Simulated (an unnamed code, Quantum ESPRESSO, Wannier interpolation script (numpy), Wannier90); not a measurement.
# Do two codes agree on the Hall response of Rh?, part 2 of 2

Aim: run one cell of Rh through two programs and see how far the Hall conductivities agree.

unnamed code, and Quantum ESPRESSO with Wannier90; PBE, plane waves, spinors with spin–orbit coupling; Wannier interpolation.

So far. Step 4 (Interpolation on dense meshes): On the meshes from coarse to fine the spin Hall component z:xy at 300 K reads 1001, 1009 and 1010 (hbar/e) S/cm. The last step changes it by under 1 %, so at the Fermi energy the sum has settled for this model. Step 5 (Self-consistent run, Quantum ESPRESSO): The run, held to time reversal, converged; its Fermi energy lies at 22.79 eV on this program's zero.

The database entry behind the starting cell differs from later determinations by our own check (an axis about 0.2 % short against later determinations), so it need not match the best structure at ambient conditions.

## 9. Berry-phase sums

Level of this step: Wannier interpolation of PBE plane-wave DFT on spinors with spin-orbit coupling, PseudoDojo norm-conserving fully relativistic potentials; rigid bands, intrinsic parts (Wannier interpolation script (numpy)).

The same sums are made on Wannier90's model.

A script takes Wannier90's subspace and gauge as they are, with no iterations of its own, and reads the exact spin matrices. Pairs of states closer than 0.02 eV are damped in the spin and orbital sums (the key broadening serves the optics alone). Meshes are rounded to multiples of the Wannier mesh, and the results are averaged over the point group, which imposes its zeros and equalities. The key l_leaves_out drops the listed p shells from the orbital operator. 

The input, berry.in:

```
seed = w
model = wannier90
reduce_mesh = true
fermi_energy = 22.79232
temperature = 300
threads = 2
electrons = 9
meshes = 42 42 42  96 96 96  144 144 144
outer_window = 14.64 65.16
frozen_window = 14.64 25.79
l_leaves_out = 2  # p shells of the metals
broadening = 0.1
```

The run is started by

```bash
$ python berry.py berry.in
```

What it wrote:

```text
Wannier interpolation of Berry-phase quantities

 bands 38, functions 18, k-points 216 (6 6 6), neighbours 8
 states in the outer window: 30 to 36; frozen: 10 to 12
 subspace: Omega_I = 14.1592 A^2 [...]; least singular value of the projections 1.24e-01; [...]; share on the trial orbitals 0.9923
 total spread 24.9570 A^2
   n      centre (A)                     spread (A^2)
   1    0.0000    0.0000    0.0000     2.1005
   2    0.0000    0.0000    0.0000     2.1005
   3    0.0000    0.0000    0.0000     2.2376
   4    0.0000    0.0000    0.0000     2.2376
   5    0.0000    0.0000    0.0000     2.2376
   6    0.0000    0.0000    0.0000     2.2376
[...]
sums are averaged over 96 operations of the point group (48 with time reversal)
 Fermi level of the model for 9 electrons at 300 K: 22.8478 eV (+56 meV from the typed one)
 model ready after 6 s

 anomalous Hall conductivity at the Fermi level (S/cm)
   mesh            T = 0: yz          zx          xy    |  T: yz          zx          xy       seconds   points summed
   42   42   42          0.0         0.0         0.0  |         0.0         0.0         0.0      16.7     74088
   96   96   96          0.0         0.0         0.0  |         0.0         0.0         0.0       6.9     31320
  144  144  144          0.0         0.0         0.0  |         0.0         0.0         0.0      19.8     89208
 mesh 42 42 42: spin Hall z:xy x:yz y:zx     974.6     974.6     974.6; orbital    3769.2    3769.2    3769.2; Nernst   0.000   0.000   0.000
 mesh 96 96 96: spin Hall z:xy x:yz y:zx     980.7     980.7     980.7; orbital    3769.4    3769.4    3769.4; Nernst   0.000   0.000   0.000
 mesh 144 144 144: spin Hall z:xy x:yz y:zx     980.4     980.4     980.4; orbital    3770.9    3770.9    3770.9; Nernst   0.000   0.000   0.000
 largest part removed by the averaging on the shifted mesh 42 42 42 (noise of model and mesh): ahc 0, shc 12, ohc 21

 at the Fermi level, T = 300 K: states below 9.000, density of states 1.267 /eV a cell
[...]
plasma energies xx yy zz (eV):    9.835    9.835    9.835
[...]
spin Hall conductivity ((hbar/e) S/cm); rows current, columns field
   x         0.0        0.0        0.0
             0.0        0.0      980.4
             0.0     -980.4        0.0
   y         0.0        0.0     -980.4
             0.0        0.0        0.0
           980.4        0.0        0.0
   z         0.0      980.4        0.0
          -980.4        0.0        0.0
             0.0        0.0        0.0
 orbital (atom-centred) Hall conductivity ((hbar/e) S/cm); rows current, columns field
   x         0.0        0.0        0.0
             0.0        0.0     3770.9
             0.0    -3770.9        0.0
   y         0.0        0.0    -3770.9
             0.0        0.0        0.0
          3770.9        0.0        0.0
   z         0.0     3770.9        0.0
         -3770.9        0.0        0.0
             0.0        0.0        0.0
[...]
done after 49 s
```

It took 49 s on 2 threads of Intel Xeon 6975P-C (Granite Rapids), shared host; peak memory 0.25 GiB; 96 s of CPU time.

Counting electrons on the dense mesh moves the Fermi energy by +56 meV from the typed one; the mesh and smearing of the self-consistent run and the miss of the model all enter. All sums of the script use the moved value.

The model follows the run's bands within 1.5 eV of the Fermi energy to 22 meV r.m.s. and 157 meV at worst, inside the 50 and 400 meV that were set as limits.

On the meshes from coarse to fine the spin Hall component z:xy at 300 K reads 975, 981 and 980 (hbar/e) S/cm. The last step changes it by under 1 %, so at the Fermi energy the sum has settled for this model.

## 10. Side by side

Potentials: norm-conserving in the unnamed code, norm-conserving in Quantum ESPRESSO (the same PseudoDojo files). Cutoffs 960 and 1020.4 eV, self-consistent meshes 9×9×9 and 9×9×9, smearing 0.05 and 0.05 eV.

| quantity | unnamed code | Quantum ESPRESSO |
| --- | --- | --- |
| spin Hall conductivity ((hbar/e) S/cm) | 1010 | 980 |
| miss along the path near the Fermi energy, r.m.s. (eV) | 0.02314 | 0.0216 |

The runs together, line z:xy. Spin Hall conductivity, z:xy against shift of the Fermi energy, zero at the neutral filling; values in (hbar/e) S/cm:

| shift of the Fermi energy (eV) | unnamed code | Quantum ESPRESSO |
| --- | --- | --- |
| -1.50 | -179 | -181 |
| -1.35 | -134 | -135 |
| -1.20 | -173 | -170 |
| -1.05 | -285 | -286 |
| -0.95 | -122 | -124 |
| -0.80 | 19.3 | 21 |
| -0.65 | 135 | 137 |
| -0.50 | 253 | 253 |
| -0.35 | 372 | 366 |
| -0.20 | 567 | 552 |
| -0.05 | 875 | 850 |
| 0.00 | 1010 | 980 |
| 0.05 | 1151 | 1118 |
| 0.20 | 1468 | 1449 |
| 0.35 | 1403 | 1400 |
| 0.50 | 1369 | 1372 |
| 0.65 | 1078 | 1095 |
| 0.80 | 807 | 814 |
| 0.95 | 552 | 557 |
| 1.05 | 399 | 402 |
| 1.20 | 298 | 300 |
| 1.35 | 253 | 254 |
| 1.50 | 220 | 220 |

## 11. Size in conductance quanta

The volume an atom is 13.67 Å³, and its cube root, d = 2.39 Å, serves as a length scale. One conductance quantum over that length gives (e²/h)/d = 3.874×10⁻⁵ S / 2.39×10⁻⁸ cm = 1621 S/cm. The computed 980 (ħ/e) × S/cm is 0.60 of that. For a sample with a resistivity of 50 μΩ cm (σ = 2×10⁴ S/cm, a value assumed for the example) the spin Hall angle, θ = (2e/ħ) σ_s/σ, would be 2 × 980/20000 = 9.8 %; authors who leave out the factor 2 quote half of that.

## 12. Outcome

* spin Hall conductivity, the unnamed code: 1010 (hbar/e) S/cm
* spin Hall conductivity, Quantum ESPRESSO: 980 (hbar/e) S/cm

In words: The spin Hall conductivities, 1010 and 980, differ by 3.0 % of the larger. Along the transition series the intrinsic spin Hall conductivity tends to be negative up to about seven s and d electrons an atom and positive beyond, following the sign of L·S. This crystal has 9, and its sign follows the trend. Over the scan the two curves (z:xy) lie furthest apart at a shift of 0.05 eV (1151 against 1118), which is 2.2 % of the larger curve's peak. Both models are summed by one script on like meshes, so this tests the states and the Wannier functions, not the sum. The spin operators differ too: projected for the unnamed code, exact for Quantum ESPRESSO. postw90, at 0 K, on coarse meshes and at the typed Fermi energy (-56 meV from the one used above), gives a spin Hall component z:xy of 1017 on 24×24×24; sums at 0 K on such meshes scatter, so these are rough checks. The orbital Hall values in the logs, 4109 and 3771, use the same shells but different trial orbitals. Only the intrinsic part is computed; wherever there are carriers, scattering adds side-jump and skew parts of either sign.

[Logs and program files are shortened in this print: banners, set-up blocks, solver, clock and traceback lines can be left out without a mark of their own.]

[Logs are printed without paths, hosts, clocks, repeated set-up lines and the standing remarks that a program may print on its own settings, such as how far it seeks lower states.]

[Hosts, paths, dates, database ids (printed as entryN), source tags and the programs' standing remarks are cut or masked in the printed files.]

[Where a cell is said to come from a database of computed structures, the database is the Materials Project.]

[Lattice constants of own cells that a recipe calls measured were typed without a cited source.]

[This study's Quantum ESPRESSO runs used version 7.5.]
